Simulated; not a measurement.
# The ZnSe/CdS superlattice along [001]: levels across the interface, part 2 of 3

How do the two sides of the ZnSe/CdS superlattice along [001] line up? Spin–orbit coupling is left out of the bands unless a step names it.

DFT, LDA, plane-wave PAW, default files, scalar-relativistic.

So far: The starting structure; Relaxation; Layer-resolved bands, DOS and potential.

**3. Layer-resolved bands, DOS and potential (continued)**

Shapes are the site's partial DOS without matrix elements, which overweights lines from ligand s bands. The intensity by emission energy less the core level's binding energy, zero at the valence-band maximum; read off at these points; 7 of 11 lines; values in % of the unpolarised maximum:

```
emission energy less the core level's binding energy (eV)  Zn L-alpha  Se K-beta valence  Se K-beta valence, E along x  Se K-beta valence, E along y  Se K-beta valence, E along z  Se L3-N1  S K-beta
                                                   -15.00       0.587               2.02                          2.03                          2.01                          2.01      16.9     0.429
                                                   -14.50       0.683               2.23                          2.25                          2.23                          2.22      25.0     0.479
                                                   -14.00       0.819               2.48                          2.50                          2.48                          2.48      39.2     0.543
                                                   -13.50        1.02               2.78                          2.79                          2.77                          2.77      62.3     0.627
                                                   -13.00        1.32               3.10                          3.12                          3.09                          3.09      89.8     0.737
                                                   -12.50        1.57               3.45                          3.47                          3.44                          3.43      98.8     0.849
                                                   -12.00        1.64               3.83                          3.85                          3.82                          3.81      76.3     0.948
                                                   -11.50        1.73               4.30                          4.33                          4.29                          4.27      48.3      1.09
                                                   -11.00        1.98               4.89                          4.92                          4.89                          4.86      30.2      1.30
                                                   -10.50        2.42               5.67                          5.70                          5.67                          5.63      19.9      1.64
                                                   -10.00        3.09               6.69                          6.73                          6.70                          6.64      14.0      2.18
                                                    -9.50        4.14               8.07                          8.10                          8.09                          8.01      10.4      3.17
                                                    -9.00        5.86               9.94                          9.97                          9.99                          9.87      8.19      5.28
                                                    -8.50        8.95               12.5                          12.6                          12.5                          12.4      6.84      10.0
                                                    -8.00        15.1               15.9                          16.1                          15.9                          15.7      6.13      14.7
                                                    -7.50        29.1               20.3                          20.8                          20.0                          19.9      5.68      11.8
                                                    -7.00        63.2               25.3                          26.3                          24.9                          24.8      5.54      9.28
                                                    -6.50        99.4               30.3                          31.7                          29.7                          29.6      6.06      9.26
                                                    -6.00        69.1               35.4                          36.9                          34.5                          34.6      6.22      10.3
                                                    -5.50        32.0               41.8                          43.4                          40.8                          41.1      5.92      15.9
                                                    -5.00        17.2               49.1                          50.5                          48.3                          48.5      6.61      30.4
                                                    -4.50        11.1               55.3                          56.2                          54.8                          55.0      7.31      43.8
                                                    -4.00        7.59               61.2                          61.7                          61.0                          61.0      7.14      39.7
                                                    -3.50        5.64               69.7                          70.2                          69.4                          69.6      6.43      41.6
                                                    -3.00        4.73               81.2                          81.8                          80.7                          81.2      5.62      63.5
                                                    -2.50        4.15               92.4                          93.0                          91.9                          92.4      4.81      87.0
                                                    -2.00        3.74               99.2                          99.3                          98.9                          99.4      4.00      99.4
                                                    -1.87        3.64               99.9                          99.8                          99.6                           100      3.78      99.9
                                                    -1.77        3.56              100.0                          99.8                          99.8                           100      3.61      99.4
                                                    -1.50        3.35               98.5                          97.8                          98.6                          99.1      3.16      95.1
                                                    -1.00        2.90               89.0                          87.2                          89.7                          90.1      2.40      72.6
                                                    -0.50        2.17               72.3                          69.9                          73.6                          73.4      1.75      39.1
                                                     0.00        1.44               53.4                          51.2                          54.9                          54.2      1.30      16.8
                                                     0.50        1.02               37.7                          36.1                          38.8                          38.2      1.04      8.21
                                                     1.00       0.819               26.8                          25.8                          27.5                          27.1     0.886      5.12
```

Window up to 6.0 eV. Shell moments, by row:

```
element  shell  occupied states an atom  centre of occupied part (eV)  rms width of occupied part (eV)  centre up to the window's top (eV)  rms width up to the window's top (eV)
     Zn     4s                   0.7849                        -6.621                            3.732                             -0.7394                                  5.924
     Zn     3d                    9.978                        -6.348                           0.9885                              -6.337                                  1.048
     Se     4s                    1.886                        -11.93                             2.38                              -11.16                                  4.096
     Se     4p                    5.136                        -2.727                            1.846                              -1.993                                  2.773
     Cd     5s                   0.7809                        -6.299                            3.674                             -0.5073                                  5.584
     Cd    5p*                   0.2173                        -2.587                            1.829                               4.083                                  2.349
     Cd     4d                    9.972                        -7.669                            1.273                              -7.655                                  1.337
      S     3s                    1.864                        -11.62                            2.466                              -10.72                                  4.265
      S     3p                    5.164                        -2.887                            1.895                              -2.151                                   2.81
     Zn    4p*                   0.2039                        -2.501                            1.608                               4.128                                  2.261
```

Recipe: projected DOS times atomic cross section and asymmetry factor (linear light, 0° from the polarisation), occupied states only, Fermi edge at 20 K, a Lorentzian width of 0.1 eV growing by 0.08 eV per eV of binding energy, and a resolution of 0.15 eV. Curves are cut 10 eV under the photon energy, above any shell that the free atom's threshold puts out of reach, or at the lower edge of the window: 11.2 eV at 21.2 eV, 15.2 eV at 40.8 eV, 15.2 eV at 1486.7 eV, 15.2 eV at 5414.7 eV and 15.2 eV at 5950 eV. A star in tables and legends marks shells that hold the states left over by the projection (1.1 % of the filled ones), a stand-in for orbitals that the files don't project on. Matrix elements of the solid and inelastic losses aren't modelled, nor non-dipole terms, which matter above 3 keV.

How the area divides among the shells (%):

```
shell  21.2 eV  40.8 eV  1486.7 eV  5414.7 eV  5950 eV
Zn 4s      0.1      0.2        0.9        3.1      3.3
Zn 3d      6.8     11.8       20.7        5.8      5.2
Se 4s      0.0      0.7        5.7       21.4     23.3
Se 4p     51.1      3.1        8.7       13.2     13.2
Cd 5s      0.0      0.1        0.8        3.5      3.9
Cd 4d     14.4     80.6       55.3       40.1     37.8
 S 3s      0.0      2.0        5.1       11.4     11.9
 S 3p     27.4      1.3        2.6        1.3      1.2
```

Regions along c: ZnSe middle from 2.8 to 6.9 Å, CdS middle from 14.0 to 18.2 Å.

The largest force component on a free atom is 0.008 eV/Å, so the atoms are at rest for these settings too.

**4. An end member: ZnSe**

System of this step: ZnSe. Symmetry: F-43m, No. 216, cubic system. Conventional cell: a = 5.668 Å, b = 5.668 Å, c = 5.668 Å, α = 90.00°, β = 90.00°, γ = 90.00°. Zn has 4 Se at 2.45 Å nearest. Se has 4 Zn at 2.45 Å nearest. Farther neighbours and most contacts between anions are not listed.

The pure end member fixes one end of the scale.

Input file input.yaml:

```yaml
crystal:
  lattice:
    - [4.0075983931, 0.0, 0.0]
    - [0.0, 4.0075983931, 0.0]
    - [0.0, 0.0, 5.6676]
  atoms:
    - { symbol: Zn, position: [0.0, 0.0, 0.0] }
    - { symbol: Se, position: [0.5, 0.0, 0.25] }
    - { symbol: Zn, position: [0.5, 0.5, 0.5] }
    - { symbol: Se, position: [0.0, 0.5, 0.75] }
kpoints:
  mp_grid: { grid: [8, 8, 6] }
scf:
  occupations: { method: fermi_dirac, width: 0.02 }
  n_extra_bands: 8
hamiltonian:
  xc: lda
  pseudopotentials: { kind: paw }
output:
  forces: true
  stress: true
  write_potential: true
  volumetric_format: []
  dos:
    projected: true
    de: 0.05
    e_range: [-30, 12]
    nscf_kmesh: { grid: [12, 12, 8] }
```

Launch:

```bash
$ dft run input.yaml --threads 4 --pin off --max-ram 10240MiB --backend cpu --events-out ev --progress --plain --runs-dir out
```

Run time: 13 s. Hardware: 4 threads of Arm Neoverse V2, shared host; peak memory 0.51 GiB.

Numbers from this step:

| Property | Result |
| --- | --- |
| free energy | -17261.6490 eV |
| Fermi energy | 6.982 eV |
| symmetry operations | 16 |
| pressure | -3.395 GPa |
| gap on the k-mesh | 1.032 eV |
| share of occupied states in no projected shell | 0.0109 of the occupied states in the window |

Maxima picked by a test of local sharpness, so broad peaks and shoulders can be missing; peaks within 0.45 eV of a curve's cut are left out. Valence peaks, by row:

```
photon energy (eV)  binding energy (eV)  height (% of the maximum within 13 eV)  main shell  its share (%)
              21.2                 6.47                                   89.92       Zn 3d          59.44
              21.2                 4.72                                    65.8       Se 4p          97.76
              21.2                 1.72                                     100       Se 4p          99.22
               100                 6.42                                     100       Zn 3d          99.81
              1487                12.47                                   25.92       Se 4s          94.47
              1487                 6.42                                     100       Zn 3d          96.09
              1487                 4.72                                   11.01       Se 4p          58.04
              1487                 1.77                                   11.11       Se 4p           88.7
              2984                12.47                                    92.3       Se 4s          96.55
              2984                 6.42                                     100       Zn 3d          89.92
              2984                 4.72                                    26.4       Se 4p          57.92
              2984                 1.77                                   25.73       Se 4p          91.66
              5950                12.47                                     100       Se 4s          97.25
              5950                 6.42                                   30.58       Zn 3d          76.49
              5950                 4.72                                   19.63       Se 4p          47.93
              5950                 1.77                                   16.09       Se 4p          90.19
```

(Continued in part 3 of 3.)

[Logs are printed without paths, hosts, clocks, repeated set-up lines and the standing remarks that a program may print on its own settings, such as how far it seeks lower states.]

[Hosts, paths, dates, database ids (printed as entryN), source tags and the programs' standing remarks are cut or masked in the printed files.]

[Maps of the electrostatic potential energy from the program leave out the sawtooth potential of an applied field or a dipole correction, so their vacuum need not be flat; work functions include it.]
